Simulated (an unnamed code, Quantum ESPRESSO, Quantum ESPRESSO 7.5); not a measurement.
# Sr(100), 5 layers against a metal electrode

How does the Fermi level of Sr(100), 5 layers move as charge is added against a counter-electrode?

Calculated with Quantum ESPRESSO 7.5; plane-wave DFT, LDA, GBRV ultrasoft pseudopotentials (geometry by the unnamed code with PAW datasets; geometry under PBE).

Experimental background.

“Anisotropic work function of elemental crystals” (2019, arxiv:1902.07811) quotes from earlier work for Sr (polycrystalline sample, no single face): work function, loosely compared (polycrystalline sample, no single face) 2.59 eV.

## (1) The structure

The cell holds 5 atoms: 5 Sr. Cell: a = 4.299 Å, b = 4.299 Å, c = 27.160 Å, α = 90.0°, β = 90.0°, γ = 90.0°. It derives from Sr. Vacuum lies along c.

## (2) Geometry from the unnamed code

A relaxation in the unnamed code fixes the structure of this slab for the runs on it.

Input file input.yaml:

```yaml
crystal:
  lattice:
    - [4.2992092296, 0.0, 0.0]
    - [0.0, 4.2992092296, 0.0]
    - [0.0, 0.0, 27.16]
  atoms:
    - { symbol: Sr, position: [0.0, 0.0, 0.2761413844] }
    - { symbol: Sr, position: [0.5, 0.5, 0.3880706922] }
    - { symbol: Sr, position: [0.0, 0.0, 0.5] }
    - { symbol: Sr, position: [0.5, 0.5, 0.6119293078] }
    - { symbol: Sr, position: [0.0, 0.0, 0.7238586156] }
kpoints:
  mp_grid: { grid: [6, 6, 1] }
hamiltonian:
  xc: pbe
scf:
  occupations: { method: fermi_dirac, width: 0.1 }
  convergence: { dr2_threshold: 1.0e-08 }
efield:
  axis: 3
  dipole_correction: true
  ramp_position: 0.97
  ramp_width: 0.04
relax:
  f_tol: 0.01
  constraints: [{ sites: [0, 1, 2] }]
output:
  write_potential: true
  write_density: true
  volumetric_format: npy
```

Run with:

```bash
dft run input.yaml --threads 4 --pin off --max-ram 8192MiB --backend cpu --events-out ev --progress --plain --runs-dir out
```

Numbers of over 12 decimals in the logs are rounded to 6 here.

Output:

```text
Engine: dft, aarch64-unknown-linux-gnu
Pseudopotentials: kind: paw
Pseudopotential: Sr, paw, valence charge 10, recommended cutoff 420 eV (normal), Sr.paw
Functional definition: PBE
  parameter kappa = 0.804
  parameter beta = 0.066725
  exchange = pbe_x(kappa = kappa, mu = beta*pi^2/3)
  correlation = pbe_c(beta = beta)
Crystal: 5 atoms, lattice volume = 502.004 Å³
Basis set: ecut = 420 eV, 9779 PW (Γ), exchange–correlation on 60×60×384 points (8 copies of the dense FFT grid, shifted against one another)
Bands: 30, of which v1, the nominal top of the filled ones, is band 25 counted from 1 (24 counted from 0)
Symmetry: 8 space group operations
k-points: 10 of 36
Non-local potential: Sr, projectors of the file, l = 0: 3, l = 1: 2, l = 2: 2
PAW form: soft (Blöchl's): semilocal exchange-correlation on the pseudo side does not see the compensation charge
PAW one-centre angular grid: Sr, 110 points (default); XC on 64 Gauss nodes
Initial density: superposition of atomic densities (neutral atoms: chi_scale 0, normalization atom), corrected by the library's trained network
Initial wavefunctions: pseudopotential atomic-orbital guess
Functional: x = pbe(κ = 0.804, μ = 0.219515), c = pbe(β = 0.066725)
SCF iter   1: F=—  HF=-17720.491329 eV  |F-HF|=—  |Δ(HF+E_count)|=         —  Δρ=3.16e-3  dr2=2.97e0  ethr=1.77e-3  p=-0.000 e·Å  D=-7.37e-6 V/Å  ΔV_dip=0.00 eV  dr2_dipole=3.37e-7  V_vac-E_F(+/−)=2.28/2.28 eV  ⟨swp⟩=13.9  Hψ=4341  notcnv=0
efield: sawtooth ramp at fractional position 0.9700 (set: `efield.ramp_position`, or a place that a band, a saddle search or an elastic batch's reference lends), width 0.0400; the density the first Hamiltonian is built on has a dipole p = -0.000 e·Å; the dipole correction subtracts the counter field D = -7.37e-6 V/Å, which shifts the + side's vacuum level by +0.00 eV against the − side's; the planar-averaged density in the ramp window peaks in size at 8.1e-6 e/Å³
automatic band count: the SCF goes on with 35 bands, as 30 were too few: the levels above may hold too much charge
preconditioner: auto → LDOS  [metal: Δε(μ)=0.013 eV  Ē_g=2.182 eV  σ=0.100 eV  W_gap=0.03  n_scr=52 (ndim 8)  ℏωp=5.2 eV  f_vac=0.372  D(μ)=8.02/eV (n_scr^D=42)  β→1.0]
SCF iter   2: F=—  HF=-17720.392915 eV  |F-HF|=—  |Δ(HF+E_count)|=   9.84e-2  Δρ=9.81e-4  dr2=3.34e-2  ethr=1.77e-3  p=0.000 e·Å  D=9.88e-6 V/Å  ΔV_dip=-0.00 eV  dr2_dipole=8.31e-8  V_vac-E_F(+/−)=2.53/2.54 eV  ⟨swp⟩=2.5  Hψ=451  notcnv=0
SCF iter   3: F=—  HF=-17720.393292 eV  |F-HF|=—  |Δ(HF+E_count)|=   3.77e-4  Δρ=6.53e-4  dr2=1.31e-2  ethr=6.69e-5  p=0.000 e·Å  D=2.08e-5 V/Å  ΔV_dip=-0.00 eV  dr2_dipole=3.77e-9  V_vac-E_F(+/−)=2.54/2.54 eV  ⟨swp⟩=2.6  Hψ=619  notcnv=0
SCF iter   4: F=—  HF=-17720.392680 eV  |F-HF|=—  |Δ(HF+E_count)|=   6.12e-4  Δρ=1.62e-4  dr2=3.16e-4  ethr=2.62e-5  p=0.000 e·Å  D=2.51e-5 V/Å  ΔV_dip=-0.00 eV  dr2_dipole=3.73e-9  V_vac-E_F(+/−)=2.55/2.55 eV  ⟨swp⟩=2.0  Hψ=507  notcnv=0
SCF iter   5: F=—  HF=-17720.392689 eV  |F-HF|=—  |Δ(HF+E_count)|=   8.63e-6  Δρ=3.20e-5  dr2=1.23e-5  ethr=6.31e-7  p=0.000 e·Å  D=2.75e-5 V/Å  ΔV_dip=-0.00 eV  dr2_dipole=6.39e-10  V_vac-E_F(+/−)=2.55/2.55 eV  ⟨swp⟩=2.0  Hψ=566  notcnv=0
SCF iter   6: F=—  HF=-17720.392625 eV  |F-HF|=—  |Δ(HF+E_count)|=   6.37e-5  Δρ=5.50e-6  dr2=1.18e-6  ethr=2.47e-8  p=0.000 e·Å  D=2.72e-5 V/Å  ΔV_dip=-0.00 eV  dr2_dipole=1.84e-12  V_vac-E_F(+/−)=2.55/2.55 eV  ⟨swp⟩=2.7  Hψ=496  notcnv=0
SCF iter   7: F=—  HF=-17720.392704 eV  |F-HF|=—  |Δ(HF+E_count)|=   7.86e-5  Δρ=2.33e-6  dr2=4.66e-8  ethr=2.36e-9  p=0.000 e·Å  D=2.69e-5 V/Å  ΔV_dip=-0.00 eV  dr2_dipole=2.67e-12  V_vac-E_F(+/−)=2.55/2.55 eV  ⟨swp⟩=2.4  Hψ=466  notcnv=0
SCF iter   8: F=—  HF=-17720.392704 eV  |F-HF|=—  |Δ(HF+E_count)|=   2.49e-8  Δρ=8.73e-7  dr2=1.24e-8  ethr=2.00e-11  p=0.000 e·Å  D=2.70e-5 V/Å  ΔV_dip=-0.00 eV  dr2_dipole=2.75e-13  V_vac-E_F(+/−)=2.55/2.55 eV  ⟨swp⟩=10.6  Hψ=2604  notcnv=0
SCF iter   9: F=-17720.392704 eV  HF=-17720.392704 eV  |F-HF|=6.11e-10  |Δ(HF+E_count)|=   1.97e-9  Δρ=2.42e-7  dr2=1.20e-9  ethr=2.00e-11  p=0.000 e·Å  D=2.69e-5 V/Å  ΔV_dip=-0.00 eV  dr2_dipole=3.42e-14  V_vac-E_F(+/−)=2.55/2.55 eV  ⟨swp⟩=9.4  Hψ=2221  notcnv=0
WARN: efield: at this solve's end the planar-averaged density reaches 1.29e-5 e/Å³ inside the ramp window [0.9332, 0.0468] (bound 1e-5 e/Å³); the window's nearer edge stands 5.69 Å from this solve's nearest atom along the axis. Its work functions, free energy, forces, stress, dipole, levels and responses can be off, and this figure does not tell by how much. A short vacuum, a low `basis.ecutwfc` or `basis.ecutrho_ratio` and negative occupations (`scf.occupations.method`) can put density there. See the manual's quickstart, § The vacuum guard
SCF 1 converged in 9 iterations: F = -17720.392704 eV  dr2 = 1.20e-9
  greatest PAW one-centre occupation: 0.988 electrons in one spin orbital (limit 2), on the Sr atom at site 0 (counted from 0), in its partial waves of l = 0
relax step   1: F+E_penalty+E_count = -17720.39270368 eV  Δ(F+E_penalty+E_count) = +0.000e0 eV  max|allowed force component| = 7.675e-2 eV/Å  Δτ_max = 0.0000 Å  (9 SCF iters, accepted)
Bands: 35, of which v1, the nominal top of the filled ones, is band 25 counted from 1 (24 counted from 0)
Initial density: handed on by an earlier stage of this run
Initial wavefunctions: those handed on with the density
iter 1 solved again at ethr=2.10e-5 eV; its pass at ethr=3.10e-3 eV (dr2=1.05e-2 eV) is discarded
SCF iter   1: F=—  HF=-17720.395832 eV  |F-HF|=—  |Δ(HF+E_count)|=         —  Δρ=3.65e-4  dr2=1.05e-2  ethr=2.10e-5  p=0.000 e·Å  D=2.69e-5 V/Å  ΔV_dip=-0.00 eV  dr2_dipole=8.76e-6  V_vac-E_F(+/−)=2.55/2.55 eV  ⟨swp⟩=2.9  Hψ=1173  notcnv=0
efield: sawtooth ramp at fractional position 0.9700 (set: `efield.ramp_position`, or a place that a band, a saddle search or an elastic batch's reference lends), width 0.0400; the density the first Hamiltonian is built on has a dipole p = 0.000 e·Å; the dipole correction subtracts the counter field D = 2.69e-5 V/Å, which shifts the + side's vacuum level by -0.00 eV against the − side's; the planar-averaged density in the ramp window peaks in size at 1.3e-5 e/Å³
preconditioner: auto → LDOS  [metal: Δε(μ)=0.053 eV  Ē_g=2.206 eV  σ=0.100 eV  W_gap=0.13  n_scr=52 (ndim 8)  ℏωp=5.2 eV  f_vac=0.376  D(μ)=7.66/eV (n_scr^D=42)  β→1.0]
[...]
SCF iter   6: F=—  HF=-17720.395306 eV  |F-HF|=—  |Δ(HF+E_count)|=   5.66e-8  Δρ=3.27e-6  dr2=7.59e-8  ethr=2.63e-9  p=0.001 e·Å  D=2.24e-4 V/Å  ΔV_dip=-0.01 eV  dr2_dipole=9.96e-9  V_vac-E_F(+/−)=2.54/2.55 eV  ⟨swp⟩=2.0  Hψ=409  notcnv=0
SCF iter   7: F=-17720.395306 eV  HF=-17720.395306 eV  |F-HF|=5.10e-9  |Δ(HF+E_count)|=   7.16e-9  Δρ=4.91e-7  dr2=4.17e-9  ethr=2.00e-11  p=0.001 e·Å  D=2.14e-4 V/Å  ΔV_dip=-0.01 eV  dr2_dipole=3.08e-9  V_vac-E_F(+/−)=2.54/2.55 eV  ⟨swp⟩=10.8  Hψ=2569  notcnv=0
WARN: efield: at this solve's end the planar-averaged density reaches 1.17e-5 e/Å³ inside the ramp window [0.9332, 0.0468] (bound 1e-5 e/Å³); the window's nearer edge stands 5.74 Å from this solve's nearest atom along the axis. Its work functions, free energy, forces, stress, dipole, levels and responses can be off, and this figure does not tell by how much. A short vacuum, a low `basis.ecutwfc` or `basis.ecutrho_ratio` and negative occupations (`scf.occupations.method`) can put density there. See the manual's quickstart, § The vacuum guard
SCF 2 converged in 7 iterations: F = -17720.395306 eV  dr2 = 4.17e-9
  greatest PAW one-centre occupation: 0.988 electrons in one spin orbital (limit 2), on the Sr atom at site 4 (counted from 0), in its partial waves of l = 0
relax step   2: F+E_penalty+E_count = -17720.39530575 eV  Δ(F+E_penalty+E_count) = -2.602e-3 eV  max|allowed force component| = 5.147e-2 eV/Å  Δτ_max = 0.0500 Å  (7 SCF iters, accepted)
SCF iter   1: F=—  HF=-17720.396571 eV  |F-HF|=—  |Δ(HF+E_count)|=         —  Δρ=8.07e-4  dr2=6.76e-2  ethr=1.10e-3  p=0.001 e·Å  D=2.14e-4 V/Å  ΔV_dip=-0.01 eV  dr2_dipole=2.20e-2  V_vac-E_F(+/−)=2.55/2.56 eV  ⟨swp⟩=5.9  Hψ=978  notcnv=0
efield: sawtooth ramp at fractional position 0.9700 (set: `efield.ramp_position`, or a place that a band, a saddle search or an elastic batch's reference lends), width 0.0400; the density the first Hamiltonian is built on has a dipole p = 0.001 e·Å; the dipole correction subtracts the counter field D = 2.14e-4 V/Å, which shifts the + side's vacuum level by -0.01 eV against the − side's; the planar-averaged density in the ramp window peaks in size at 1.2e-5 e/Å³
preconditioner: auto → LDOS  [metal: Δε(μ)=0.026 eV  Ē_g=2.176 eV  σ=0.100 eV  W_gap=0.07  n_scr=52 (ndim 8)  ℏωp=5.2 eV  f_vac=0.380  D(μ)=7.57/eV (n_scr^D=42)  β→1.0]
SCF iter   2: F=—  HF=-17720.397786 eV  |F-HF|=—  |Δ(HF+E_count)|=   1.21e-3  Δρ=3.45e-4  dr2=3.75e-2  ethr=1.35e-4  p=0.009 e·Å  D=3.08e-3 V/Å  ΔV_dip=-0.08 eV  dr2_dipole=3.10e-2  V_vac-E_F(+/−)=2.47/2.56 eV  ⟨swp⟩=1.8  Hψ=440  notcnv=0
SCF iter   3: F=—  HF=-17720.397396 eV  |F-HF|=—  |Δ(HF+E_count)|=   3.90e-4  Δρ=1.46e-4  dr2=4.64e-3  ethr=7.50e-5  p=0.004 e·Å  D=1.60e-3 V/Å  ΔV_dip=-0.04 eV  dr2_dipole=3.37e-3  V_vac-E_F(+/−)=2.51/2.55 eV  ⟨swp⟩=1.1  Hψ=351  notcnv=0
SCF iter   4: F=—  HF=-17720.397432 eV  |F-HF|=—  |Δ(HF+E_count)|=   3.65e-5  Δρ=7.56e-5  dr2=7.29e-4  ethr=9.28e-6  p=0.002 e·Å  D=6.94e-4 V/Å  ΔV_dip=-0.02 eV  dr2_dipole=4.46e-4  V_vac-E_F(+/−)=2.53/2.55 eV  ⟨swp⟩=1.2  Hψ=352  notcnv=0
SCF iter   5: F=—  HF=-17720.397429 eV  |F-HF|=—  |Δ(HF+E_count)|=   2.88e-6  Δρ=2.42e-5  dr2=1.28e-4  ethr=1.46e-6  p=0.002 e·Å  D=6.58e-4 V/Å  ΔV_dip=-0.02 eV  dr2_dipole=8.87e-5  V_vac-E_F(+/−)=2.53/2.55 eV  ⟨swp⟩=1.6  Hψ=358  notcnv=0
SCF iter   6: F=—  HF=-17720.397427 eV  |F-HF|=—  |Δ(HF+E_count)|=   2.39e-6  Δρ=6.44e-6  dr2=1.23e-6  ethr=2.56e-7  p=0.002 e·Å  D=6.06e-4 V/Å  ΔV_dip=-0.02 eV  dr2_dipole=7.17e-7  V_vac-E_F(+/−)=2.53/2.55 eV  ⟨swp⟩=1.2  Hψ=352  notcnv=0
SCF iter   7: F=—  HF=-17720.397454 eV  |F-HF|=—  |Δ(HF+E_count)|=   2.73e-5  Δρ=2.38e-6  dr2=1.06e-7  ethr=2.46e-9  p=0.002 e·Å  D=5.79e-4 V/Å  ΔV_dip=-0.02 eV  dr2_dipole=1.36e-8  V_vac-E_F(+/−)=2.53/2.55 eV  ⟨swp⟩=3.0  Hψ=668  notcnv=0
SCF iter   8: F=—  HF=-17720.397454 eV  |F-HF|=—  |Δ(HF+E_count)|=   1.35e-8  Δρ=8.26e-7  dr2=5.10e-8  ethr=2.11e-10  p=0.002 e·Å  D=5.79e-4 V/Å  ΔV_dip=-0.02 eV  dr2_dipole=2.68e-8  V_vac-E_F(+/−)=2.53/2.55 eV  ⟨swp⟩=2.0  Hψ=499  notcnv=0
SCF iter   9: F=-17720.397454 eV  HF=-17720.397454 eV  |F-HF|=1.93e-9  |Δ(HF+E_count)|=   1.79e-9  Δρ=3.08e-7  dr2=1.66e-9  ethr=2.00e-11  p=0.002 e·Å  D=5.79e-4 V/Å  ΔV_dip=-0.02 eV  dr2_dipole=3.27e-10  V_vac-E_F(+/−)=2.53/2.55 eV  ⟨swp⟩=8.7  Hψ=2444  notcnv=0
SCF 3 converged in 9 iterations: F = -17720.397454 eV  dr2 = 1.66e-9
relax step   3: F+E_penalty+E_count = -17720.39745406 eV  Δ(F+E_penalty+E_count) = -2.148e-3 eV  max|allowed force component| = 2.459e-3 eV/Å  Δτ_max = 0.1121 Å  (9 SCF iters, accepted)
NSCF: frozen V_eff on 10 k-points
the search or the solves at the SCF's close seem to have found levels that the self-consistency loop had missed (the run counts 2). By its estimate they hold 1.65e-9 electrons. The energies and the density leave them out; if the run goes on with those levels, later outputs use occupations computed again with them
WARN: The output density's exchange-correlation potential varies sharply where the density is thin. Do not read a vacuum level from v_tot or v_xc, or from such a field of the output density. On a cell that repeats whose density bears no net charge and no dipole along the vacuum's axis use v_es (v_loc + v_h of the components); under efield.dipole_correction with no amplitude use v_es + v_field, which holds any externa [...]
SCF converged after 9 iterations
Free energy (F): -17720.397454 eV
Harris-Foulkes:  -17720.397454 eV  (|F-HF|=1.93e-9)
Internal energy: -17720.154635 eV  (E = F + TS)
E sigma→0 (E₀):  -17720.276045 eV
Entropy (-TS):   -0.242819 eV (-48.564 meV/atom)
Fermi energy:    1.724001 eV
Dipole field:    D = 0.000594 V/Å  (p = 0.001648 e·Å, saw-weighted, corrected)
Work function:   Φ+ = 2.5330 eV   Φ− = 2.5493 eV
Levels:          The Fermi level and band energies are counted from a zero that moves with the ramp; work functions are not
--- Per-component energies (eV) ---
  E_band       = -855.804769
  E_kinetic    = 1204.681820
  E_local      = -15354.855662  (includes V_loc(G=0)·N_el)
  E_nonlocal   = 1014.424773
  E_hartree    = 6638.791429
  E_xc         = -854.513668
  E_vxc        = -794.057902  (∫ρ·V_xc dr)
  E_paw        = -13473.581455  (= ΣΔE_a)
  E_vpaw       = -203.574313  (= ΣTr[D̂ρ^β])
  E_aug_tail   = -0.000006  (compensation charges beyond the density's cutoff)
  E_efield     = 0.000000  (sawtooth field / dipole correction)
  E_vefield    = -0.006776  (∫n·V_field dr)
  E_ewald      = 3104.898133
  E_smearing   = -0.242819  (= −TS)
  E_closure    = 0.000000  (closes the sum)
  Σ components = -17720.397454   (vs F -17720.397454, Δ=0.00e0)
--- Forces (eV/Å), atoms counted from 1 ---
  atom   1  Sr     0.00000000     0.00000000     0.07655562
  atom   2  Sr     0.00000000     0.00000000    -0.04572833
  atom   3  Sr     0.00000000     0.00000000    -0.03204637
  atom   4  Sr     0.00000000     0.00000000    -0.00124129
  atom   5  Sr    -0.00000000     0.00000000     0.00245893
  max |Σ_I F_I| component: 1.45e-6 eV/Å
--- Band table (eV; the first three rows and the last of 10) ---
  k-point 0: bands = [... 21 lower, -1.3467, -0.6884, 0.1290, 0.8354, 2.1333, 2.1829, 2.2070, 2.3201, ... 6 higher]
  k-point 1: bands = [... 21 lower, -1.0757, -0.4353, 0.3679, 1.0769, 2.1065, 2.2648, 2.3018, 2.3276, ... 6 higher]
  k-point 2: bands = [... 21 lower, -0.3445, 0.2059, 0.8989, 1.4909, 1.7424, 1.8764, 2.2076, 2.3807, ... 6 higher]
  k-point 9: bands = [... 21 lower, 1.2369, 1.5281, 1.5676, 1.7917, 2.1177, 2.1177, 2.1854, 2.1854, ... 6 higher]
--- Relaxed structure (3 steps of the walk, 3 accepted, 0 SCFs on fresh bases) ---
  F+E_penalty+E_count = -17720.39745406 eV   max|allowed force component| = 2.459e-3 eV/Å
  atoms:
    - { symbol: Sr, position: [0.0, 0.0, 0.2761413844] }
    - { symbol: Sr, position: [0.5, 0.5, 0.3880706922] }
    - { symbol: Sr, position: [0.0, 0.0, 0.5] }
    - { symbol: Sr, position: [0.5, 0.5, 0.609897] }
    - { symbol: Sr, position: [0, 0.0, 0.717892] }
```

The job ended after 11 s (4 threads of Arm Neoverse V2, shared host; peak memory 0.74 GiB).

The steps of the relaxation:

| step | energy less that of the first step (eV) | largest force component (eV/Å) |
| --- | --- | --- |
| 1 | 0.0000 | 0.0768 |
| 2 | -0.0026 | 0.0515 |
| 3 | -0.0048 | 0.0025 |

Forces are held to the 8 operations that the run works with; a distortion that breaks them can't arise in this run.

The atoms that moved most (Å):

| atom | dx | dy | dz | length |
| --- | --- | --- | --- | --- |
| Sr5 | 0.000 | 0.000 | -0.162 | 0.162 |
| Sr4 | 0.000 | 0.000 | -0.055 | 0.055 |

Final coordinates:

```cif
data_structure
_symmetry_space_group_name_H-M 'P 1'
_symmetry_Int_Tables_number 1
_cell_length_a 4.2992
_cell_length_b 4.2992
_cell_length_c 27.1600
_cell_angle_alpha 90.000
_cell_angle_beta 90.000
_cell_angle_gamma 90.000
_cell_volume 502.00
loop_
_atom_site_label
_atom_site_type_symbol
_atom_site_fract_x
_atom_site_fract_y
_atom_site_fract_z
_atom_site_occupancy
Sr1 Sr 0.00000 0.00000 0.27614 1
Sr2 Sr 0.50000 0.50000 0.38807 1
Sr3 Sr 0.00000 0.00000 0.50000 1
Sr4 Sr 0.50000 0.50000 0.60990 1
Sr5 Sr 0.00000 0.00000 0.71789 1
```

 Held were the atoms numbered 1, 2 and 3; the forces quoted are those on the free ones.

Numbers from this step:

```
free energy                     : -17720.3975 eV
energy at zero smearing         : -17720.2760 eV
smearing term TS                : 0.2428 eV
Fermi energy                    : 1.724 eV
symmetry operations             : 8
work function of the upper face : 2.533 eV
work function of the lower face : 2.549 eV
dipole along the normal         : 0.001648 e·Å
```

[end of part 1 of 6]

[Logs are printed without paths, hosts, clocks, repeated set-up lines and the standing remarks that a program may print on its own settings, such as how far it seeks lower states.]

[Hosts, paths, dates, database ids (printed as entryN), source tags and the programs' standing remarks are cut or masked in the printed files.]

[Maps of the electrostatic potential energy from the unnamed code leave out the sawtooth potential of an applied field or a dipole correction, so their vacuum need not be flat; planar profiles and work functions include it.]
